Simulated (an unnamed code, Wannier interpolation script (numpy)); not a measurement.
# LaAg: spin Hall conductivity from Wannier functions, part 2 of 2

How well does LaAg turn a charge current into a spin current?

unnamed code; PBEsol, plane waves, spinors with spin–orbit coupling; Wannier interpolation.

So far. Step 2 (The state with spin–orbit coupling): The run, held to time reversal, converged; its Fermi energy lies at 12.67 eV on this program's zero. Step 3 (Overlaps and projections): The run wrote the overlaps, projections and energies for the next step.

## Step 4: Sums over the zone

Level of this step: Wannier interpolation of PBEsol plane-wave DFT on spinors with spin-orbit coupling, PAW potentials; rigid bands, intrinsic parts (Wannier interpolation script (numpy)).

The spin Berry curvature peaks sharply where spin–orbit coupling splits states near the Fermi energy, so the sum is repeated on finer meshes, and a temperature smooths the occupation step.

A script picks the subspace from the projections, lowers the spread by a short descent, and takes spin and orbital operators from the orthonormalised projections. Pairs of states closer than 0.02 eV are damped in the spin and orbital sums (the key broadening serves the optics alone). Meshes are rounded to multiples of the Wannier mesh, and the results are averaged over the point group, which imposes its zeros and equalities. The tops of the windows are set anew from the energies on the Wannier mesh. 

Contents of berry.in:

```
seed = w
model = projections
fermi_energy = 12.67192
temperature = 100
threads = 4
electrons = 14
meshes = 16 16 16  36 36 36  56 56 56
reduce_mesh = true
outer_window = 7.29 39.84
frozen_window = 7.29 15.67
subspace_iterations = 15
spread_steps = 150
start = atomic
broadening = 0.2
bands_file = bands.tsv
path = 0 0 0  0 0.5 0  0.5 0.5 0  0 0 0  0 0 0.5  0 0.5 0.5
check_window = 1.5
```

The run is started by

```console
$ python berry.py berry.in
```

The program printed:

```text
Wannier interpolation of Berry-phase quantities

 bands 98, functions 50, k-points 64 (4 4 4), neighbours 6
 states in the outer window: 74 to 80; frozen: 30 to 36
 subspace: Omega_I = 49.7251 A^2 after 15 iterations; least singular value of the projections 5.32e-02; spread descent 150 steps; share on the trial orbitals 0.9919
 total spread 63.1055 A^2
   n      centre (A)                     spread (A^2)
   1    1.8397    2.9339    1.9323     2.0257
   2    1.8817    0.8720    1.8819     2.0396
   3    1.7735    2.0353    0.9055     1.9612
   4    1.7735    1.7700    2.9120     1.9556
   5    2.9219    2.0423    1.9641     1.9638
   6    2.9277    1.8109    1.8222     1.9793
[...]
sums are averaged over 32 operations of the point group (16 with time reversal)
 Fermi level of the model for 14 electrons at 100 K: 12.7261 eV (+54 meV from the typed one)

 bands on the path within 1.5 eV of the Fermi level: miss against the run's own, r.m.s. 7.8 meV, largest 53 meV (1578 levels)
 model ready after 36 s

 anomalous Hall conductivity at the Fermi level (S/cm)
   mesh            T = 0: yz          zx          xy    |  T: yz          zx          xy       seconds   points summed
   16   16   16          0.0         0.0         0.0  |         0.0         0.0         0.0       6.7      4096
   36   36   36          0.0         0.0         0.0  |         0.0         0.0         0.0       7.8      4800
   56   56   56          0.0         0.0         0.0  |         0.0         0.0         0.0      29.0     18432
 mesh 16 16 16: spin Hall z:xy x:yz y:zx     312.3     337.6     329.4; orbital    2420.9    2429.4    2417.4; Nernst   0.000   0.000   0.000
 mesh 36 36 36: spin Hall z:xy x:yz y:zx     397.9     383.7     395.7; orbital    2411.3    2424.4    2451.6; Nernst   0.000   0.000   0.000
 mesh 56 56 56: spin Hall z:xy x:yz y:zx     343.8     340.0     350.5; orbital    2394.3    2417.1    2445.2; Nernst   0.000   0.000   0.000
 largest part removed by the averaging on the shifted mesh 16 16 16 (noise of model and mesh): ahc 14, shc 38, ohc 59

 at the Fermi level, T = 100 K: states below 14.010, density of states 2.019 /eV a cell
[...]
plasma energies xx yy zz (eV):    4.931    4.931    5.021
[...]
spin Hall conductivity ((hbar/e) S/cm); rows current, columns field
   x         0.0        0.0        0.0
             0.0        0.0      340.0
             0.0     -350.5        0.0
   y         0.0        0.0     -340.0
             0.0        0.0        0.0
           350.5        0.0        0.0
   z         0.0      343.8        0.0
          -343.8        0.0        0.0
             0.0        0.0        0.0
 orbital (atom-centred) Hall conductivity ((hbar/e) S/cm); rows current, columns field
   x         0.0        0.0        0.0
             0.0        0.0     2417.1
             0.0    -2445.2        0.0
   y         0.0        0.0    -2417.1
             0.0        0.0        0.0
          2445.2        0.0        0.0
   z         0.0     2394.3        0.0
         -2394.3        0.0        0.0
             0.0        0.0        0.0
[...]
done after 80 s
```

It took 80 s on 4 threads of Arm Neoverse V1, shared host; peak memory 0.48 GiB.

Counting electrons on the dense mesh moves the Fermi energy by +54 meV from the typed one; the mesh and smearing of the self-consistent run and the miss of the model all enter. All sums of the script use the moved value.

The model follows the run's bands within 1.5 eV of the Fermi energy to 7.8 meV r.m.s. and 53 meV at worst, inside the 50 and 400 meV that were set as limits.

Wannier model against the run's bands. The electronic bands at the labelled points (eV, zero at the Fermi level of the self-consistent run; # counts the bands kept):

```csv
point,#11,#12,#13,#14,#15,#16,#17,#18
Γ,-4.29,-4.29,0.21,0.21,0.22,0.22,1.43,1.43
0.47 of the way,-4.29,-4.29,0.10,0.10,0.31,0.31,1.29,1.30
X,-2.20,-2.20,-1.75,-1.75,-0.06,-0.06,1.32,1.32
0.47 of the way,-2.25,-2.25,-1.06,-1.06,0.70,0.70,1.11,1.11
M,-2.52,-2.52,0.81,0.81,0.89,0.89,0.90,0.90
0.47 of the way,-3.15,-3.15,-0.19,-0.18,0.88,0.89,0.93,0.93
Γ,-4.29,-4.29,0.21,0.21,0.22,0.22,1.43,1.43
0.47 of the way,-4.29,-4.29,0.09,0.09,0.30,0.30,1.30,1.30
Z,-2.21,-2.21,-1.77,-1.77,-0.07,-0.07,1.34,1.34
0.47 of the way,-2.26,-2.26,-1.07,-1.07,0.69,0.69,1.11,1.11
R,-2.53,-2.53,0.81,0.81,0.86,0.86,0.90,0.90
```

The same for DFT:

```csv
point,#11,#12,#13,#14,#15,#16,#17,#18
Γ,-4.29,-4.29,0.21,0.21,0.22,0.22,1.43,1.43
X,-2.20,-2.20,-1.75,-1.75,-0.06,-0.06,1.32,1.32
M,-2.52,-2.52,0.81,0.81,0.89,0.89,0.90,0.90
Γ,-4.29,-4.29,0.21,0.21,0.22,0.22,1.43,1.43
Z,-2.21,-2.21,-1.77,-1.77,-0.07,-0.07,1.34,1.34
R,-2.53,-2.53,0.81,0.81,0.86,0.86,0.90,0.90
```

On the meshes from coarse to fine the spin Hall component z:xy at 100 K reads 312, 398 and 344 (hbar/e) S/cm. The last step changes it by about 16 %, so the sum is not converged.

T = 100 K, mesh [56, 56, 56]. Table of spin Hall conductivity by shift of the Fermi energy, zero at the neutral filling; values in (hbar/e) S/cm:

```csv
shift of the Fermi energy (eV),z:xy,x:yz,y:zx
-1.50,32.3,24.3,26.1
-1.35,3,-8,-4.4
-1.20,-13.4,-24,-13.7
-1.05,4.9,-5.4,0.9
-0.95,7.2,0.8,-1.3
-0.80,59.2,54.1,53.2
-0.65,143,147,136
-0.50,280,274,267
-0.35,292,285,303
-0.20,285,279,294
-0.05,301,288,302
0.00,344,340,350
0.05,478,404,417
0.20,442,383,406
0.35,397,349,372
0.50,243,229,233
0.65,-13.1,-11,-13.4
0.80,-143,-119,-124
0.95,-89.2,-88.9,-80.7
1.05,223,148,178
1.20,417,418,425
1.35,-50.8,-54.6,-66.9
1.50,-1077,-968,-977
```

Lorentzian half width 0.2 eV; sound only where both levels lie in the frozen window. Interband conductivity against photon energy:

```csv
photon energy (eV),Re xx = Re yy (S/cm),Re zz (S/cm)
0.0000,1262,1313
0.2500,1545,1555
0.5000,2154,2140
0.7500,2610,2585
1.0000,2919,2889
1.2500,3357,3319
1.5000,3502,3488
1.7500,3454,3438
2.0000,3381,3400
2.2500,2937,2966
2.5000,3011,3030
2.7500,2932,2946
3.0000,2841,2855
3.2500,2878,2858
3.5000,2932,2920
3.7500,3338,3340
4.0000,3819,3827
4.2500,3777,3779
4.5000,3751,3744
4.7500,4072,4047
5.0000,4466,4464
5.2500,4526,4552
5.5000,4662,4677
5.7500,4774,4774
6.0000,4602,4614
```

## Step 5: Summary of results

| Property | Result |
| --- | --- |
| spin Hall conductivity z:xy (spin:current,field) at 100 K | 344 (hbar/e) S/cm |
| Wannier functions | 50, miss along the path 7.8 meV r.m.s. near the Fermi energy |

**Reading.** The spin Hall conductivity z:xy is 344 (hbar/e) S/cm (in doubt, see below). Within ±1.0 eV this spin Hall component is largest in size, about 502, with the Fermi energy shifted by 0.15 eV, and it changes sign in that range; away from zero shift the mesh wasn't checked. In doubt: the spin Hall value (not converged in the mesh). Only the intrinsic part is computed; wherever there are carriers, scattering adds side-jump and skew parts of either sign. The cell comes from a database of computed structures and need not be a phase that has been made.

[Logs and program files are shortened in this print: banners, set-up blocks, solver, clock and traceback lines can be left out without a mark of their own.]

[Logs are printed without paths, hosts, clocks, repeated set-up lines and the standing remarks that a program may print on its own settings, such as how far it seeks lower states.]

[Hosts, paths, dates, database ids (printed as entryN), source tags and the programs' standing remarks are cut or masked in the printed files.]

[Where a cell is said to come from a database of computed structures, the database is the Materials Project.]

[Lattice constants of own cells that a recipe calls measured were typed without a cited source.]
